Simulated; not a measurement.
# Optical spectrum of BP, level by level, part 2 of 2

Aim: to see which settings the spectrum of BP depends on, and what each costs.

DFT, PBE, plane-wave PAW, default files, scalar-relativistic, independent-particle optical response without local fields.

So far, electronic dielectric constant ε∞, mean over x, y and z (by symmetry where fewer were run): step 2 (spectrum) 9.49.

## Step 6: Line shape, Fermi-Dirac derivative

This step: DFT, PBE, plane-wave PAW, default files, scalar-relativistic, independent-particle optical response without local fields.

The input, input.yaml:

```yaml
crystal:
  lattice:
    - [0.0, 2.269, 2.269]
    - [2.269, 0.0, 2.269]
    - [2.269, 2.269, 0.0]
  atoms:
    - { symbol: P, position: [0.75, 0.75, 0.75] }
    - { symbol: B, position: [0.0, 0.0, 0.0] }
kpoints:
  mp_grid: { grid: [8, 8, 8] }
scf:
  occupations: { method: fixed }
hamiltonian:
  xc: pbe
  pseudopotentials: { kind: paw }
output:
  optics:
    e_range: [0, 25]
    de: 0.05
    sigma: 0.1
    scheme: fermi_dirac
    nscf_kmesh: { grid: [11, 11, 11] }
    bands: auto
```

On the command line:

```console
$ dft run input.yaml --threads 2 --pin off --max-ram 5120MiB --backend cpu --events-out ev --progress --plain --runs-dir out
```

Numbers of over 12 decimals in the logs are rounded to 6 here.

Output:

```text
[...]
Crystal: 2 atoms, lattice volume = 23.363 Å³
Basis set: ecut = 420 eV, 459 PW (Γ)
Bands: 8, of which v1, the nominal top of the filled ones, is band 4 counted from 1 (3 counted from 0)
[...]
k-points: 29 of 512 (time reversal used)
[...]
SCF 1 converged in 8 iterations: F = -912.444574 eV  dr2 = 2.06e-12
[...]
SCF converged after 8 iterations
Free energy (F): -912.444574 eV
[...]
Fermi energy:    9.265197 eV
[...]
(head of the table of spectra)
# eps_inf(xx yy zz) = 9.499845 9.499845 9.499845
# eps_inf_bands = all
# eps_inf_summed_bands(xx yy zz) = 9.491537 9.491537 9.491537
# eps_inf_completed(xx yy zz) = 9.499845 9.499845 9.499845
# k_sum = mesh_cells
# eps2_relative_error = 0.0024
# eps_inf_relative_error = 0.0037
# f_sum_n_eff(xx yy zz) = 7.180625 7.180625 7.180625 of n_electrons = 8.000000
# f_sum_n_eff_momentum_only(xx yy zz) = 8.541869 8.541869 8.541869
# n_bands = 23
# n_bands_set_by = photon_energy
# valid_up_to_ev = 36.374615
# evaluated_top_ev = 56.300000
# all_electron_strengths = true
# band_completion = completed
# lanczos_steps = 6
# wanted_up_to_ev = 28.284740
# change_inside_cells = 0.0002 (estimated)
```

It took 8.1 s on 2 threads of Arm Neoverse V1, shared host; peak memory 0.47 GiB; 16 s of CPU time.

Read-outs, printed or worked out from the files:

| Quantity | Value |
| --- | --- |
| electronic dielectric constant ε∞, mean over x, y and z (by symmetry where fewer were run) | 9.500 |
| absorption onset, first axis (α over 10⁴ cm⁻¹, or the direct gap if that lies higher) | 3.404 eV |
| main peak of Im epsilon, first axis | 5.837 eV |
| photocurrent from vertical transitions in a film 500 nm thick on a perfect mirror (two passes), AM1.5G, no front reflection, all carriers collected | 0.5943 mA/cm² |
| least direct gap on the mesh | 3.404 eV |
| spectra valid up to | 36.37 eV |
| program's estimate of the k-sum error in Im epsilon | 0.24 % |
| electrons in the f-sum | 7.181 |

The Im ε has structure finer than the step of the table below, so its rows give means over 1 eV, whole bins alone (the curve runs from 0 to 25 eV). Peaks (eV: height): base run 5.8: 49.7; line shape, Fermi-Dirac derivative 5.8: 41.4.

The runs together. The Im ε by photon energy; means over each step:

```
photon energy (eV)  base run  line shape, Fermi-Dirac derivative
                 2         0                                   0
                 3     0.181                               0.305
                 4      4.88                                4.83
                 5      11.8                                12.6
                 6      31.7                                30.7
                 7      13.0                                13.1
                 8      7.53                                7.54
                 9      4.75                                4.77
                10      3.00                                3.02
                11      2.29                                2.29
                12      1.71                                1.71
                13      1.24                                1.24
                14     0.961                               0.961
                15     0.739                               0.740
                16     0.578                               0.578
                17     0.429                               0.431
                18     0.355                               0.355
                19     0.301                               0.301
                20     0.267                               0.266
                21     0.195                               0.196
                22     0.165                               0.165
                23     0.128                               0.128
                24    0.0795                              0.0800
```

ε∞ hardly moves (9.493 to 9.500), the least direct gap stays at 3.40 eV, the onset stays at 3.40 eV and the main peak stays at 5.84 eV, at about the same cost.

## Step 7: Hybrid PBE0

A hybrid functional mixes in exact exchange, which opens the gap towards quasiparticle values at a higher cost.

This step: DFT, PBE0, plane-wave PAW, default files, scalar-relativistic, independent-particle optical response without local fields.

The input, input.yaml:

```yaml
crystal:
  lattice:
    - [0.0, 2.269, 2.269]
    - [2.269, 0.0, 2.269]
    - [2.269, 2.269, 0.0]
  atoms:
    - { symbol: P, position: [0.75, 0.75, 0.75] }
    - { symbol: B, position: [0.0, 0.0, 0.0] }
kpoints:
  mp_grid: { grid: [6, 6, 6] }
scf:
  occupations: { method: fixed }
  n_extra_bands: 12
hamiltonian:
  xc: pbe0
  pseudopotentials: { kind: paw }
output:
  optics:
    e_range: [0, 15]
    de: 0.05
    sigma: 0.2
    nscf_kmesh: { grid: [8, 8, 8] }
    bands: scf
```

Output:

```text
Error: output.optics.nscf_kmesh with hamiltonian.xc: <exact exchange that reaches to infinity> — the spectra read the gradient of the exchange operator at the points of this mesh, which is formed of a screened kernel alone; use a screened hybrid such as hse06 (a mixing fraction with a screening parameter), or drop output.optics.nscf_kmesh: the spectra are then summed on the SCF's mesh
```

It took 0.01 s on 2 threads; peak memory 0.09 GiB.

The run ended with an error.

The program's message: “Error: output.optics.nscf_kmesh with hamiltonian.xc: <exact exchange that reaches to infinity> — the spectra read the gradient of the exchange operator at the points of this mesh, which is formed of a …”

## Step 8: The ladder

Missteps, static runs and runs along another axis are left out of this table.

Times are for 2 threads of Arm Neoverse V1, shared host. Results by setting:

```
no.                                 run  electronic dielectric constant ε∞, mean over x, y and z (by symmetry where fewer were run)  main peak of Im epsilon, first axis (eV)  absorption onset, first axis (α over 10⁴ cm⁻¹, or the direct gap if that lies higher) (eV)   time  memory (GiB)
  1                            spectrum                                                                                       9.493                                     5.839                                                                                       3.404  7.5 s          0.47
  2                 line width, 0.05 eV                                                                                       9.492                                     5.839                                                                                       3.404  7.8 s          0.54
  3                   functional r2SCAN                                                                                       8.815                                     6.269                                                                                       3.600   11 s          0.53
  4  line shape, Fermi-Dirac derivative                                                                                       9.500                                     5.837                                                                                       3.404  8.1 s          0.47
```

## Step 9: Summary of results

| Quantity | Value |
| --- | --- |
| electronic dielectric constant ε∞, mean over x, y and z (by symmetry where fewer were run) (independent particles) | 9.49 |
| absorption onset, first axis (α over 10⁴ cm⁻¹, or the direct gap if that lies higher) | 3.40 eV |
| main peak of Im epsilon, first axis | 5.84 eV |
| centre of weight of the strongest loss peak in the window, first axis | 22.2 eV |
| photocurrent from vertical transitions in a film 500 nm thick on a perfect mirror (two passes), AM1.5G, no front reflection, all carriers collected | 0.594 mA/cm² |

**Reading.** ε∞, missteps apart, moves most in “functional r2SCAN” (-7 %). It changes by under 1 % in “line shape, Fermi-Dirac derivative” and “line width, 0.05 eV”. Lines 0.1 eV wide carry a tail of absorption under the direct gap, past the threshold already at 3.33 eV. Across the runs of step 8 the electronic dielectric constant ε∞, mean over x, y and z (by symmetry where fewer were run) runs from 8.81 (functional r2SCAN) to 9.50 (line shape, Fermi-Dirac derivative). Excitons and phonon-assisted transitions are missing, and so are local fields; PBE gaps are as a rule too small, which pulls the onset down and ε∞ up. In the base run ε includes the program's bounded estimate of what the bands above those summed add. Besides steps told in other documents, this task had 1 step that the program refused or didn't finish; those not told in a step above aren't shown.

[Logs are printed without paths, hosts, clocks, repeated set-up lines and the standing remarks that a program may print on its own settings, such as how far it seeks lower states.]

[Hosts, paths, dates, database ids (printed as entryN), source tags and the programs' standing remarks are cut or masked in the printed files.]
